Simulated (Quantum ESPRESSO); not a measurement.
# LaNiO3: parallel moments in the primitive cell

Aim: the moments that LaNiO3 holds when they start parallel.

Main program and level: Quantum ESPRESSO 7.5; PBE; plane waves with GBRV 1.5 PBE potentials, no spin-orbit coupling.

### 1. The structure

The structure is cubic, space group Pm-3m (No. 221). Conventional cell: a = 3.857 Å, b = 3.857 Å, c = 3.857 Å, α = 90.00°, β = 90.00°, γ = 90.00°. Nearest to La lie 12 O at 2.73 Å. Nearest to Ni lie 6 O at 1.93 Å. Nearest to O lie 2 Ni at 1.93 Å and 4 La at 2.73 Å. Farther neighbours and most contacts between anions are not listed.

As a file:

```cif
data_structure
_symmetry_space_group_name_H-M 'Pm-3m'
_symmetry_Int_Tables_number 221
_cell_length_a 3.8570
_cell_length_b 3.8570
_cell_length_c 3.8570
_cell_angle_alpha 90.000
_cell_angle_beta 90.000
_cell_angle_gamma 90.000
_cell_volume 57.38
loop_
_atom_site_label
_atom_site_type_symbol
_atom_site_symmetry_multiplicity
_atom_site_Wyckoff_symbol
_atom_site_fract_x
_atom_site_fract_y
_atom_site_fract_z
_atom_site_occupancy
La1 La 1 b 0.50000 0.50000 0.50000 1
Ni1 Ni 1 a 0.00000 0.00000 0.00000 1
O1 O 3 d 0.50000 0.00000 0.00000 1
```

The cell comes from Materials Project 2023-11-01, a database of computed structures, and need not be the stable phase.

### 2. Run 1 (ferro +)

The signs are those of the starting moments on the seeded atoms, the atoms that are given a moment.

ASE passes magmoms on as starting_magnetization. pw.x reads values of 1 or more as Bohr magnetons; where all are smaller, it reads them as fractions of the valence charge.

pw.py reads:

```python
from ase import Atoms
from ase.calculators.espresso import Espresso, EspressoProfile

atoms = Atoms(['La', 'Ni', 'O', 'O', 'O'],
    cell=[[3.856999, 0.0, 0.0],
         [0.0, 3.856999, 0.0],
         [0.0, 0.0, 3.856999]],
    scaled_positions=[[0.5, 0.5, 0.5],
         [0.0, 0.0, 0.0],
         [0.5, 0.0, 0.0],
         [0.0, 0.5, 0.0],
         [0.0, 0.0, 0.5]],
    pbc=True,
    magmoms=[0.0, 2.0, 0.0, 0.0, 0.0])
input_data = {
    'control': {'calculation': 'scf', 'prefix': 'pwscf', 'outdir': './tmp', 'disk_io': 'nowf'},
    'system': {'ecutwfc': 40.0, 'ecutrho': 280.0, 'nbnd': 34, 'occupations': 'smearing', 'smearing': 'fd', 'degauss': 0.00734986, 'nspin': 2},
    'electrons': {'conv_thr': 1e-08, 'electron_maxstep': 150, 'mixing_beta': 0.3},
}
atoms.calc = Espresso(
    profile=EspressoProfile(command='mpirun -n 2 pw.x -nk 2', pseudo_dir='pseudo'),
    pseudopotentials={'La': 'la_pbe_v1.uspp.F.UPF', 'O': 'o_pbe_v1.2.uspp.F.UPF', 'Ni': 'ni_pbe_v1.4.uspp.F.UPF'},
    input_data=input_data,
    kpts=(6, 6, 6),
    koffset=(0, 0, 0))
energy = atoms.get_potential_energy(force_consistent=True)
print(f'free energy: {energy:.6f} eV')
print('site moments (muB):', atoms.get_magnetic_moments().round(3))
```

espresso.pwi reads:

```
&CONTROL
   calculation      = 'scf'
   outdir           = './tmp'
   prefix           = 'pwscf'
   disk_io          = 'nowf'
   pseudo_dir       = 'pseudo'
/
&SYSTEM
   nbnd             = 34
   ecutwfc          = 40.0
   ecutrho          = 280.0
   occupations      = 'smearing'
   degauss          = 0.00734986
   smearing         = 'fd'
   nspin            = 2
   starting_magnetization(1) = 0.0
   starting_magnetization(2) = 2.0
   starting_magnetization(3) = 0.0
   ntyp             = 3
   nat              = 5
   ibrav            = 0
/
&ELECTRONS
   electron_maxstep = 150
   conv_thr         = 1e-08
   mixing_beta      = 0.3
/
&IONS
/
&CELL
/
&FCP
/
&RISM
/
ATOMIC_SPECIES
La  138.90547 la_pbe_v1.uspp.F.UPF
Ni  58.6934 ni_pbe_v1.4.uspp.F.UPF
O  15.999 o_pbe_v1.2.uspp.F.UPF

K_POINTS automatic
6 6 6  0 0 0

CELL_PARAMETERS angstrom
3.85699900000000 0.00000000000000 0.00000000000000
0.00000000000000 3.85699900000000 0.00000000000000
0.00000000000000 0.00000000000000 3.85699900000000

ATOMIC_POSITIONS angstrom
La  1.9284995000 1.9284995000 1.9284995000  
Ni  0.0000000000 0.0000000000 0.0000000000  
O  1.9284995000 0.0000000000 0.0000000000  
O  0.0000000000 1.9284995000 0.0000000000  
O  0.0000000000 0.0000000000 1.9284995000
```

Run with:

```
$ OMP_NUM_THREADS=1 python3 pw.py > pw.log
```

The log of the run:

```text
free energy: -7389.129572 eV
site moments (muB): [-0.  0.  0.  0.  0.]

--- espresso.pwo ---
Program PWSCF v.7.5 starts

Warning: card &CELL ignored
Warning: card &FCP ignored
Warning: card &RISM ignored

     Message from routine setup:
     using ibrav=0 with symmetry is DISCOURAGED, use correct ibrav instead

     K-points division:     npool     =       2
     Subspace diagonalization in iterative solution of the eigenvalue problem:

     G-vector sticks info
     --------------------
     sticks:   dense  smooth     PW     G-vecs:    dense   smooth      PW
     Sum        1185     673    213                30647    13205    2325

     Using Slab Decomposition

     bravais-lattice index     =            0
     lattice parameter (alat)  =       7.2887  a.u.
     unit-cell volume          =     387.2088 (a.u.)^3
     number of atoms/cell      =            5
     number of atomic types    =            3
     number of electrons       =        47.00
     number of Kohn-Sham states=           34
     kinetic-energy cutoff     =      40.0000  Ry
     charge density cutoff     =     280.0000  Ry
     scf convergence threshold =      1.0E-08
     mixing beta               =       0.3000
     number of iterations used =            8  plain     mixing
     Exchange-correlation= SLA  PW   PBE  PBE
                           (   1   4   3   4   0   0   0)

     celldm(1)=   7.288672  celldm(2)=   0.000000  celldm(3)=   0.000000
     celldm(4)=   0.000000  celldm(5)=   0.000000  celldm(6)=   0.000000

     crystal axes: (cart. coord. in units of alat)
               a(1) = (   1.000000   0.000000   0.000000 )
               a(2) = (   0.000000   1.000000   0.000000 )
               a(3) = (   0.000000   0.000000   1.000000 )

     reciprocal axes: (cart. coord. in units 2 pi/alat)
               b(1) = (  1.000000  0.000000  0.000000 )
               b(2) = (  0.000000  1.000000  0.000000 )
               b(3) = (  0.000000  0.000000  1.000000 )

     PseudoPot. # 1 for La read from file:
     la_pbe_v1.uspp.F.UPF
     Pseudo is Ultrasoft + core correction, Zval = 11.0
     Generated by new atomic code, or converted to UPF format
     Using radial grid of  995 points,  8 beta functions with:
                l(1) =   0
                l(2) =   0
                l(3) =   1
                l(4) =   1
                l(5) =   2
                l(6) =   2
                l(7) =   3
                l(8) =   3
     Q(r) pseudized with  8 coefficients,  rinner =    1.700   1.700   1.700
                                                       1.700   1.700   1.700
                                                       1.700

     PseudoPot. # 2 for Ni read from file:
     ni_pbe_v1.4.uspp.F.UPF
     Pseudo is Ultrasoft + core correction, Zval = 18.0
     Generated by new atomic code, or converted to UPF format
     Using radial grid of  865 points,  6 beta functions with:
                l(1) =   0
                l(2) =   0
                l(3) =   1
                l(4) =   1
                l(5) =   2
                l(6) =   2
     Q(r) pseudized with 10 coefficients,  rinner =    0.980   0.980   0.980
                                                       0.980   0.980

     PseudoPot. # 3 for O  read from file:
     o_pbe_v1.2.uspp.F.UPF
     Pseudo is Ultrasoft + core correction, Zval =  6.0
     Generated by new atomic code, or converted to UPF format
     Using radial grid of  737 points,  5 beta functions with:
                l(1) =   0
                l(2) =   0
                l(3) =   1
                l(4) =   1
                l(5) =   2
     Q(r) pseudized with  8 coefficients,  rinner =    0.900   0.900   0.900
                                                       0.900   0.900

     atomic species   valence    mass     pseudopotential
     La               11.00   138.90547     La( 1.00)
     Ni               18.00    58.69340     Ni( 1.00)
     O                 6.00    15.99900     O ( 1.00)

     Starting magnetic structure
     atomic species   magnetization
     La              0.000
     Ni              0.111
     O               0.000

     48 Sym. Ops., with inversion, found

   Cartesian axes

     site n.     atom                  positions (alat units)
         1        La     tau(   1) = (   0.5000000   0.5000000   0.5000000  )
         2        Ni     tau(   2) = (   0.0000000   0.0000000   0.0000000  )
         3        O      tau(   3) = (   0.5000000   0.0000000   0.0000000  )
         4        O      tau(   4) = (   0.0000000   0.5000000   0.0000000  )
         5        O      tau(   5) = (   0.0000000   0.0000000   0.5000000  )

     number of k points=    20  Fermi-Dirac smearing, width (Ry)=  0.0073
                       cart. coord. in units 2pi/alat
        k(    1) = (   0.0000000   0.0000000   0.0000000), wk =   0.0046296
        k(    2) = (   0.0000000   0.0000000   0.1666667), wk =   0.0277778
        k(    3) = (   0.0000000   0.0000000   0.3333333), wk =   0.0277778
        k(    4) = (   0.0000000   0.0000000  -0.5000000), wk =   0.0138889
        k(    5) = (   0.0000000   0.1666667   0.1666667), wk =   0.0555556
        [... 15 further k-points ...]

     Dense  grid:    30647 G-vectors     FFT dimensions: (  40,  40,  40)

     Smooth grid:    13205 G-vectors     FFT dimensions: (  30,  30,  30)

     Check: negative core charge=   -0.000007
     Generating pointlists ...
     new r_m :   0.2917 (alat units)  2.1260 (a.u.) for type    1
     new r_m :   0.2063 (alat units)  1.5033 (a.u.) for type    2
     new r_m :   0.2063 (alat units)  1.5033 (a.u.) for type    3

     Initial potential from superposition of free atoms

     starting charge      44.9679, renormalised to      47.0000

     negative rho (up, down):  3.648E-02 3.648E-02
     Starting wfcs are   45 randomized atomic wfcs

     Self-consistent Calculation

     iteration #  1     ecut=    40.00 Ry     beta= 0.30
     Davidson diagonalization with overlap
     ethr =  1.00E-02,  avg # of iterations =  2.4

     total energy              =    -523.29743295 Ry
     estimated scf accuracy    <      45.87271663 Ry

     total magnetization       =     0.60 Bohr mag/cell
     absolute magnetization    =     0.77 Bohr mag/cell

     iteration #  2     ecut=    40.00 Ry     beta= 0.30
     Davidson diagonalization with overlap
     ethr =  1.00E-02,  avg # of iterations =  3.7

     total energy              =    -544.50368087 Ry
     estimated scf accuracy    <      27.58534496 Ry

     total magnetization       =     0.04 Bohr mag/cell
     absolute magnetization    =     0.12 Bohr mag/cell

     iteration #  3     ecut=    40.00 Ry     beta= 0.30
     Davidson diagonalization with overlap
     ethr =  1.00E-02,  avg # of iterations =  2.0

     negative rho (up, down):  1.233E-04 2.162E-06

     total energy              =    -542.41027031 Ry
     estimated scf accuracy    <      10.07089408 Ry

     total magnetization       =     0.10 Bohr mag/cell
     absolute magnetization    =     0.13 Bohr mag/cell

     [... further iterations left out ...]

     iteration # 17     ecut=    40.00 Ry     beta= 0.30
     Davidson diagonalization with overlap
     ethr =  8.44E-09,  avg # of iterations =  2.1

     negative rho (up, down):  2.641E-02 2.641E-02

     total energy              =    -543.09105369 Ry
     estimated scf accuracy    <       0.00000012 Ry

     total magnetization       =     0.00 Bohr mag/cell
     absolute magnetization    =     0.00 Bohr mag/cell

     iteration # 18     ecut=    40.00 Ry     beta= 0.30
     Davidson diagonalization with overlap
     ethr =  2.57E-10,  avg # of iterations =  2.1

     negative rho (up, down):  2.641E-02 2.641E-02

     total energy              =    -543.09105382 Ry
     estimated scf accuracy    <       0.00000005 Ry

     total magnetization       =     0.00 Bohr mag/cell
     absolute magnetization    =     0.00 Bohr mag/cell

     iteration # 19     ecut=    40.00 Ry     beta= 0.30
     Davidson diagonalization with overlap
     ethr =  1.05E-10,  avg # of iterations =  2.8

     negative rho (up, down):  2.642E-02 2.642E-02

     total energy              =    -543.09105390 Ry
     estimated scf accuracy    <       0.00000002 Ry

     total magnetization       =     0.00 Bohr mag/cell
     absolute magnetization    =     0.00 Bohr mag/cell

     iteration # 20     ecut=    40.00 Ry     beta= 0.30
     Davidson diagonalization with overlap
     ethr =  4.25E-11,  avg # of iterations =  2.0

     negative rho (up, down):  2.642E-02 2.642E-02

     Magnetic moment per site  (integrated on atomic sphere of radius R)
     atom   1 (R=0.292)  charge=  7.2975  magn= -0.0000
     atom   2 (R=0.206)  charge= 15.2721  magn=  0.0000
     atom   3 (R=0.206)  charge=  5.2871  magn=  0.0000
     atom   4 (R=0.206)  charge=  5.2871  magn=  0.0000
     atom   5 (R=0.206)  charge=  5.2871  magn=  0.0000

     End of self-consistent calculation

     [... lines left out ...]
     the Fermi energy is    13.2080 ev

!    total energy              =    -543.09105396 Ry
     estimated scf accuracy    <          9.4E-10 Ry
     smearing contrib. (-TS)   =      -0.00258539 Ry
     internal energy E=F+TS    =    -543.08846857 Ry

     The total energy is F=E-TS. E is the sum of the following terms:
     one-electron contribution =    -302.06057135 Ry
     hartree contribution      =     182.03297066 Ry
     xc contribution           =    -106.78109386 Ry
     ewald contribution        =    -316.27977401 Ry

     total magnetization       =     0.00 Bohr mag/cell
     absolute magnetization    =     0.00 Bohr mag/cell

     convergence has been achieved in  20 iterations

=------------------------------------------------------------------------------=
   JOB DONE.
=------------------------------------------------------------------------------=
```

Elapsed: 36 s, on 2 MPI ranks of Intel Xeon 6975P-C (Granite Rapids), shared host; peak memory 0.58 GiB.

The spin moment in the atom's sphere vanishes on all atoms.

This step gave:

```
smearing term TS       : 0.03518 eV
magnetization          : 0 μB
absolute magnetization : 0 μB
final state            : non-magnetic
```

[end of part 1 of 2]

[Logs and program files are shortened in this print: banners, set-up blocks, solver, clock and traceback lines can be left out without a mark of their own.]

[Logs are printed without paths, hosts, clocks, repeated set-up lines and the standing remarks that a program may print on its own settings, such as how far it seeks lower states.]

[Hosts, paths, dates, database ids (printed as entryN), source tags and the programs' standing remarks are cut or masked in the printed files.]

[Where a cell is said to come from a database of computed structures, the database is the Materials Project.]
